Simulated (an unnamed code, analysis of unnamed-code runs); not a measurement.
# Does Tl_K go to the (100) surface of KS?

Question: does neutral Tl_K prefer the (100) surface of KS or the inside, and by how much? The same defect is put at one site in each of several layers from the top towards the middle of one slab. Model: a cell of 48 host atoms with 1 K taken out and 1 Tl put in.

Calculated with the unnamed code; plane-wave PAW DFT, PBE; a slab with vacuum, neutral defects.

**1. The starting structure**

The cell holds 48 atoms: 23 K, 1 Tl and 24 S. Cell: a = 11.692 Å, b = 8.513 Å, c = 26.000 Å, α = 90.0°, β = 90.0°, γ = 90.0°. It derives from KS (space group P-62m), repeated 2×1×1. Vacuum lies along c. Nearest the centre at fractional (0.250, 0.468, 0.741): Tl8 at 0.00 Å, S22 at 3.02 Å, S21 at 3.02 Å, S23 at 3.21 Å, S24 at 3.22 Å, K10 at 4.02 Å, K34 at 4.02 Å, K7 at 4.40 Å.

Structure file:

```xyz
48
Lattice="0.0000 11.6923 0.0000 -8.5125 0.0000 0.0000 0.0000 0.0000 26.0000" Properties=species:S:1:pos:R:3
K    -3.3061    2.9214    9.2809
K    -7.8844    2.9233   11.8672
K    -8.2398    2.9253    6.7113
K    -0.5146   -0.0017    9.3628
K    -4.8899    0.0023    6.9673
K    -5.0597    0.0021   11.4819
K    -7.5596    2.9208   16.7086
Tl   -3.9814    2.9223   19.2767
K    -3.6262    2.9240   14.1208
K    -4.7719    0.0021   16.6301
K    -0.8019    0.0030   14.5113
K    -0.6372   -0.0037   19.0368
S    -2.1060    4.7779    6.9366
S    -2.0976    1.0650    6.9271
S    -2.1211    1.0762   11.8546
S    -2.1206    4.7677   11.8551
S    -6.3867    1.8548    9.1113
S    -6.3815    3.9930    9.1054
S    -6.3784    4.7721   14.1348
S    -6.3779    1.0780   14.1381
S    -6.3584    1.0661   19.0654
S    -6.3603    4.7713   19.0539
S    -2.1227    1.8540   16.8867
S    -2.1247    3.9922   16.8760
K    -3.3063    8.7667    9.2884
K    -7.8882    8.7692   11.8685
K    -8.2365    8.7699    6.7166
K    -0.5154    5.8471    9.3621
K    -4.8942    5.8498    6.9552
K    -5.0590    5.8446   11.4774
K    -7.5636    8.7677   16.7080
K    -3.9847    8.7666   19.2787
K    -3.6313    8.7714   14.1253
K    -4.7677    5.8457   16.6279
K    -0.8003    5.8472   14.5094
K    -0.6370    5.8425   19.0305
S    -2.1038   10.6187    6.9376
S    -2.1016    6.9165    6.9265
S    -2.1234    6.9193   11.8544
S    -2.1243   10.6164   11.8538
S    -6.3854    7.7004    9.1125
S    -6.3809    9.8385    9.1108
S    -6.3808   10.6185   14.1371
S    -6.3775    6.9236   14.1362
S    -6.3589    6.9101   19.0600
S    -6.3615   10.6197   19.0579
S    -2.1261    7.7029   16.8842
S    -2.1298    9.8414   16.8788
```

The cell's shortest repeat is 8.5 Å.

**2. The clean slab**

The slab is cut stoichiometric, symmetric and without a dipole, at the in-plane lattice of the database's bulk structure, and all its atoms relax. Miller indices refer to pymatgen's conventional standard cell, whose axes can be ordered otherwise than in the space-group symbol.

Contents of slab/input.yaml:

```yaml
crystal:
  lattice:
    - [0.0, 5.84614, 0.0]
    - [-8.512544, 0.0, 0.0]
    - [0.0, 0.0, 26.0]
  atoms:
    - { symbol: K, position: [0.5, 0.3921359, 0.3582292] }
    - { symbol: K, position: [0.5, 0.928932, 0.4596986] }
    - { symbol: K, position: [0.5, 0.928932, 0.2567599] }
    - { symbol: K, position: [0.0, 0.0571433, 0.3582292] }
    - { symbol: K, position: [0.0, 0.5964284, 0.2711414] }
    - { symbol: K, position: [0.0, 0.5964284, 0.4453171] }
    - { symbol: K, position: [0.5, 0.8921359, 0.6417708] }
    - { symbol: K, position: [0.5, 0.428932, 0.7432401] }
    - { symbol: K, position: [0.5, 0.428932, 0.5403014] }
    - { symbol: K, position: [0.0, 0.5571433, 0.6417708] }
    - { symbol: K, position: [0.0, 0.0964284, 0.5546829] }
    - { symbol: K, position: [0.0, 0.0964284, 0.7288586] }
    - { symbol: S, position: [0.8177608, 0.25, 0.2637154] }
    - { symbol: S, position: [0.1822392, 0.25, 0.2637154] }
    - { symbol: S, position: [0.1822392, 0.25, 0.4527431] }
    - { symbol: S, position: [0.8177608, 0.25, 0.4527431] }
    - { symbol: S, position: [0.3190239, 0.75, 0.3582292] }
    - { symbol: S, position: [0.6809761, 0.75, 0.3582292] }
    - { symbol: S, position: [0.8177608, 0.75, 0.5472569] }
    - { symbol: S, position: [0.1822392, 0.75, 0.5472569] }
    - { symbol: S, position: [0.1822392, 0.75, 0.7362846] }
    - { symbol: S, position: [0.8177608, 0.75, 0.7362846] }
    - { symbol: S, position: [0.3190239, 0.25, 0.6417708] }
    - { symbol: S, position: [0.6809761, 0.25, 0.6417708] }
basis:
  ecutwfc: 420
  xc_grid: 2
hamiltonian:
  xc: pbe
kpoints:
  mp_grid: { grid: [4, 2, 1] }
scf:
  occupations: { method: fermi_dirac, width: 0.01 }
  max_iter: 100
relax:
  f_tol: 0.01
  max_steps: 100
  random_displacement: { amplitude: 0.03, seed: 6625 }
output:
  forces: true
  eigenvalues: true
```

Started as:

```bash
> dft run input.yaml --threads 4 --pin off --max-ram 15073MiB --backend cpu --events-out ev --progress --plain --runs-dir out
```

Numbers of over 12 decimals in the logs are rounded to 6 here.

What it wrote:

```text
[... repeated set-up lines and file paths are left out, and long positions are rounded to six places ...]
The last accepted step is kept in <dir> (removed where the run ends without a failure and the disk answers)
Engine: dft, aarch64-unknown-linux-gnu
Pseudopotentials: kind: paw
Pseudopotential: K, paw, valence charge 9, recommended cutoff 420 eV (normal), K.paw
Pseudopotential: S, paw, valence charge 6, recommended cutoff 420 eV (normal), S.paw
Functional definition: PBE
  parameter kappa = 0.804
  parameter beta = 0.066725
  exchange = pbe_x(kappa = kappa, mu = beta*pi^2/3)
  correlation = pbe_c(beta = beta)
Crystal: 24 atoms, lattice volume = 1293.904 Å³
Basis set: ecut = 420 eV, 25317 PW (Γ), exchange–correlation on 80×120×360 points (8 copies of the dense FFT grid, shifted against one another)
Bands: 114, of which v1, the nominal top of the filled ones, is band 90 counted from 1 (89 counted from 0)
Symmetry: 1 space group operations
k-points: 6 of 8 (time reversal used)
Non-local potential: K, projectors of the file, l = 0: 3, l = 1: 2, l = 2: 2
Non-local potential: S, projectors of the file, l = 0: 2, l = 1: 2, l = 2: 2
PAW form: soft (Blöchl's): semilocal exchange-correlation on the pseudo side does not see the compensation charge
PAW one-centre angular grid: K, 110 points (default); XC on 64 Gauss nodes
PAW one-centre angular grid: S, 110 points (default); XC on 64 Gauss nodes
Initial density: superposition of atomic densities (neutral atoms: chi_scale 0, normalization atom), corrected by the library's trained network
Initial wavefunctions: pseudopotential atomic-orbital guess
Functional: x = pbe(κ = 0.804, μ = 0.219515), c = pbe(β = 0.066725)
SCF iter   1: F=—  HF=-29298.303862 eV  |F-HF|=—  |Δ(HF+E_count)|=         —  Δρ=1.52e-3  dr2=9.47e-2  ethr=1.77e-3  ⟨swp⟩=7.5  Hψ=2958  notcnv=0  defer=19
preconditioner: auto → Resta (q_TF=auto, 1.964 Å⁻¹)  ε∞=2.1  [insulator: Δε(μ)=1.014 eV  Ē_g=12.387 eV  σ=0.010 eV  W_gap=1.00  n_scr=166 (ndim 8)  ℏωp=12.9 eV  f_vac=0.435  D(μ)=0.00/eV (n_scr^D=0)  ε∞_Penn≈2.1  vacuum switching on, ρ_ref=1.1e-2 e/Å³]
SCF iter   2: F=—  HF=-29298.290883 eV  |F-HF|=—  |Δ(HF+E_count)|=   1.30e-2  Δρ=7.45e-4  dr2=1.21e-2  ethr=5.26e-5  ⟨swp⟩=2.8  Hψ=1121  notcnv=0  defer=108
SCF iter   3: F=—  HF=-29298.293069 eV  |F-HF|=—  |Δ(HF+E_count)|=   2.19e-3  Δρ=2.88e-4  dr2=1.87e-3  ethr=6.74e-6  ⟨swp⟩=2.7  Hψ=836  notcnv=0  defer=108
SCF iter   4: F=—  HF=-29298.293597 eV  |F-HF|=—  |Δ(HF+E_count)|=   5.27e-4  Δρ=7.03e-5  dr2=1.20e-4  ethr=1.04e-6  ⟨swp⟩=2.8  Hψ=1128  notcnv=0  defer=108
SCF iter   5: F=—  HF=-29298.293642 eV  |F-HF|=—  |Δ(HF+E_count)|=   4.52e-5  Δρ=2.44e-5  dr2=9.09e-6  ethr=6.68e-8  ⟨swp⟩=2.0  Hψ=894  notcnv=0  defer=108
[...]
E_nonlocal   = 492.657224
  E_hartree    = 27217.758193
  E_xc         = -2793.270921
  E_vxc        = -3035.098143  (∫ρ·V_xc dr)
  E_paw        = -16585.178707  (= ΣΔE_a)
  E_vpaw       = -405.611043  (= ΣTr[D̂ρ^β])
  E_aug_tail   = -0.000020  (compensation charges beyond the density's cutoff)
  E_ewald      = 15825.633836
  E_smearing   = -0.000000  (= −TS)
  E_closure    = -0.000000  (closes the sum)
  Σ components = -29298.823202   (vs F -29298.823202, Δ=0.00e0)
--- Forces (eV/Å), atoms counted from 1 ---
  atom   1  K     -0.00239231     0.00034042    -0.00124902
  atom   2  K      0.00056853    -0.00002293     0.00274679
  atom   3  K      0.00050639    -0.00067332    -0.00062769
  atom   4  K     -0.00155115     0.00021477    -0.00503775
  atom   5  K     -0.00388433     0.00052129    -0.00024070
  atom   6  K      0.00021930     0.00008206     0.00038846
  atom   7  K     -0.00172010     0.00036529     0.00101792
  atom   8  K      0.00056045     0.00012015     0.00092455
[...]
atom  21  S      0.00068005     0.00150917    -0.00060425
  atom  22  S      0.00000404    -0.00211302    -0.00389210
  atom  23  S      0.00097256    -0.00093056     0.00111204
  atom  24  S      0.00052765     0.00068353     0.00131921
  max |Σ_I F_I| component: 2.54e-5 eV/Å
--- Band table (eV; the first three rows and the last of 6) ---
  k-point 0: bands = ["-29.6191", "-29.6177", "-29.6101", "-29.6101", [... 106 left out ...] "5.2247", "5.3370", "5.4070", "5.4972"]
  k-point 1: bands = ["-29.6190", "-29.6177", "-29.6102", "-29.6101", [... 106 left out ...] "5.0696", "5.0698", "5.5911", "5.5912"]
  [... further k-points left out ...]
--- Relaxed structure (5 steps of the walk, 5 accepted, 0 SCFs on fresh bases) ---
  F+E_penalty+E_count = -29298.82320172 eV   max|allowed force component| = 5.038e-3 eV/Å
  atoms:
    - { symbol: K, position: [0.499895, 0.388360, 0.357047] }
    - { symbol: K, position: [0.499806, 0.926710, 0.456457] }
    - { symbol: K, position: [0.499841, 0.967548, 0.258246] }
    - { symbol: K, position: [-0.000241, 0.060436, 0.360164] }
    - { symbol: K, position: [-0.000378, 0.574379, 0.267786] }
    - { symbol: K, position: [-0.000211, 0.594643, 0.441617] }
    - { symbol: K, position: [0.500259, 0.888295, 0.642644] }
    - { symbol: K, position: [0.500071, 0.467341, 0.741424] }
    - { symbol: K, position: [0.499860, 0.426740, 0.543208] }
    - { symbol: K, position: [-6.908650734537736e-5, 0.560378, 0.639509] }
    - { symbol: K, position: [2.0121310261876194e-5, 0.094618, 0.558053] }
    - { symbol: K, position: [0.000135, 0.074165, 0.731895] }
    - { symbol: S, position: [0.817177, 0.246612, 0.266490] }
    - { symbol: S, position: [0.182946, 0.246837, 0.266635] }
    - { symbol: S, position: [0.183827, 0.249754, 0.455900] }
    - { symbol: S, position: [0.815761, 0.249740, 0.455908] }
    - { symbol: S, position: [0.316822, 0.749898, 0.350465] }
    - { symbol: S, position: [0.682542, 0.749997, 0.350473] }
    - { symbol: S, position: [0.815855, 0.749754, 0.543784] }
    - { symbol: S, position: [0.183924, 0.749733, 0.543770] }
    - { symbol: S, position: [0.183298, 0.746631, 0.732976] }
    - { symbol: S, position: [0.817526, 0.746375, 0.733255] }
    - { symbol: S, position: [0.317208, 0.249835, 0.649208] }
    - { symbol: S, position: [0.682935, 0.249778, 0.649210] }
[key lines of the parts left out:]
SCF converged after 3 iterations
Free energy (F): -29298.823202 eV
Fermi energy:    1.515411 eV
```

It took 1.9 min on 4 threads of Arm Neoverse V2, shared host; peak memory 2.4 GiB; 7.1 min of CPU time.

The steps of the relaxation:

| step | energy less that of the first step (eV) | largest force component (eV/Å) |
| --- | --- | --- |
| 1 | 0.0000 | 0.6689 |
| 2 | -0.4505 | 0.2877 |
| 3 | -0.5278 | 0.0517 |
| 4 | -0.5295 | 0.0050 |
| 5 | -0.5295 | 0.0050 |

The atoms that moved most (Å, from the sites as typed, ahead of the random displacement, the mean shift of all atoms taken out):

| atom | dx | dy | dz | length |
| --- | --- | --- | --- | --- |
| K3 | -0.326 | -0.001 | 0.043 | 0.328 |
| K8 | -0.324 | 0.001 | -0.043 | 0.327 |
| K12 | 0.193 | 0.001 | 0.083 | 0.210 |
| K5 | 0.191 | -0.002 | -0.083 | 0.208 |
| S17 | 0.004 | -0.013 | -0.198 | 0.198 |
| S24 | 0.005 | 0.012 | 0.198 | 0.198 |
| S23 | 0.004 | -0.010 | 0.198 | 0.198 |
| S18 | 0.003 | 0.009 | -0.197 | 0.198 |

Final coordinates:

```
K S
1.0
     0.00000    5.84614    0.00000
    -8.51254    0.00000    0.00000
     0.00000    0.00000   26.00000
K S
12 12
Cartesian
  -3.3059 2.9225 9.2832
  -7.8887 2.9219 11.8679
  -8.2363 2.9221 6.7144
  -0.5145 -0.0014 9.3643
  -4.8894 -0.0022 6.9624
  -5.0619 -0.0012 11.4820
  -7.5617 2.9246 16.7087
  -3.9783 2.9235 19.2770
  -3.6326 2.9223 14.1234
  -4.7702 -0.0004 16.6272
  -0.8054 0.0001 14.5094
  -0.6313 0.0008 19.0293
  -2.0993 4.7773 6.9287
  -2.1012 1.0695 6.9325
  -2.1260 1.0747 11.8534
  -2.1259 4.7691 11.8536
  -6.3835 1.8522 9.1121
  -6.3844 3.9902 9.1123
  -6.3823 4.7696 14.1384
  -6.3821 1.0752 14.1380
  -6.3557 1.0716 19.0574
  -6.3535 4.7794 19.0646
  -2.1267 1.8544 16.8794
  -2.1262 3.9925 16.8795
```

With the common shift taken out, atoms move by up to 0.33 Å from the bulk-cut sites, and by up to 0.20 Å along the normal.

On a dense mesh the slab's energy differs by under 1 meV an atom, so the sampling is kept; the layers are compared at one sampling, where most of this error should cancel, which was not tested.

**3. Does the supercell reconstruct?**

The clean supercell is relaxed from displaced atoms, since a reconstruction that only the larger cell allows would otherwise be counted to the defect.

Contents of pristine.relax/input.yaml:

```yaml
crystal:
  lattice:
    - [0.0, 11.69228, 0.0]
    - [-8.512544, 0.0, 0.0]
    - [0.0, 0.0, 26.0]
  atoms:
    - { symbol: K, position: [0.24994764, 0.38836024, 0.35704704] }
    - { symbol: K, position: [0.24990313, 0.9267101, 0.45645691] }
    - { symbol: K, position: [0.24992044, 0.96754787, 0.25824572] }
    - { symbol: K, position: [-0.00012069, 0.0604358, 0.36016428] }
[... 38 atom lines left out ...]
    - { symbol: S, position: [0.90792736, 0.74975447, 0.54378405] }
    - { symbol: S, position: [0.59196177, 0.74973313, 0.54376968] }
    - { symbol: S, position: [0.59164913, 0.74663147, 0.73297614] }
    - { symbol: S, position: [0.90876301, 0.74637492, 0.73325529] }
    - { symbol: S, position: [0.65860388, 0.24983453, 0.64920767] }
    - { symbol: S, position: [0.84146756, 0.24977842, 0.64921034] }
basis:
  ecutwfc: 420
  xc_grid: 2
hamiltonian:
  xc: pbe
kpoints:
  mp_grid: { grid: [2, 2, 1] }
scf:
  occupations: { method: fermi_dirac, width: 0.01 }
  max_iter: 100
output:
  forces: true
relax:
  f_tol: 0.015
  max_steps: 80
  random_displacement: { amplitude: 0.05, seed: 6634 }
```

What it wrote:

```text
[...]
Crystal: 48 atoms, lattice volume = 2587.807 Å³
Basis set: ecut = 420 eV, 50629 PW (Γ), exchange–correlation on 160×120×360 points (8 copies of the dense FFT grid, shifted against one another)
Bands: 228, of which v1, the nominal top of the filled ones, is band 180 counted from 1 (179 counted from 0)
Symmetry: 1 space group operations
k-points: 4
[...]
SCF iter   1: F=—  HF=-58597.396922 eV  |F-HF|=—  |Δ(HF+E_count)|=         —  Δρ=1.18e-3  dr2=1.31e-1  ethr=1.77e-3  ⟨swp⟩=7.5  Hψ=3918  notcnv=0  defer=34
[...]
SCF iter   6: F=-58597.392817 eV  HF=-58597.392820 eV  |F-HF|=2.21e-6  |Δ(HF+E_count)|=   9.13e-6  Δρ=9.34e-6  dr2=5.12e-6  ethr=1.56e-9  ⟨swp⟩=4.0  Hψ=2660  notcnv=0
SCF 1 converged in 6 iterations: F = -58597.392817 eV  dr2 = 5.12e-6
[...]
- { symbol: K, position: [0.249801, 0.888127, 0.642770] }
    - { symbol: K, position: [0.249930, 0.467781, 0.741541] }
[...]
- { symbol: S, position: [0.408630, 0.247466, 0.266923] }
    - { symbol: S, position: [0.091080, 0.246484, 0.266556] }
    - { symbol: S, position: [0.092042, 0.249243, 0.456076] }
    - { symbol: S, position: [0.407762, 0.249183, 0.456097] }
    - { symbol: S, position: [0.158631, 0.750345, 0.350563] }
    - { symbol: S, position: [0.341498, 0.749724, 0.350339] }
    - { symbol: S, position: [0.408133, 0.749368, 0.543778] }
    - { symbol: S, position: [0.092192, 0.749307, 0.543903] }
[...]
- { symbol: K, position: [0.750183, 0.426651, 0.543410] }
    - { symbol: K, position: [0.499958, 0.560148, 0.639664] }
    - { symbol: K, position: [0.500082, 0.094088, 0.558183] }
    - { symbol: K, position: [0.499679, 0.074900, 0.732074] }
[...]
- { symbol: S, position: [0.590990, 0.747077, 0.733208] }
    - { symbol: S, position: [0.908259, 0.747382, 0.733128] }
    - { symbol: S, position: [0.658796, 0.249834, 0.649524] }
    - { symbol: S, position: [0.841692, 0.250265, 0.649314] }
[key lines of the parts left out:]
SCF converged after 3 iterations
Free energy (F): -58597.646171 eV
Fermi energy:    1.517140 eV
```

Run time: 2 min. Hardware: 4 threads; peak memory 9.6 GiB.

Atoms end at most 0.02 Å from the small cell's positions, so the small cell's structure is at least a local minimum.

(Continued in part 2 of 2.)

[Logs are printed without paths, hosts, clocks, repeated set-up lines and the standing remarks that a program may print on its own settings, such as how far it seeks lower states.]

[Hosts, paths, dates, database ids (printed as entryN), source tags and the programs' standing remarks are cut or masked in the printed files.]

[Maps of the electrostatic potential energy from the unnamed code leave out the sawtooth potential of an applied field or a dipole correction, so their vacuum need not be flat.]
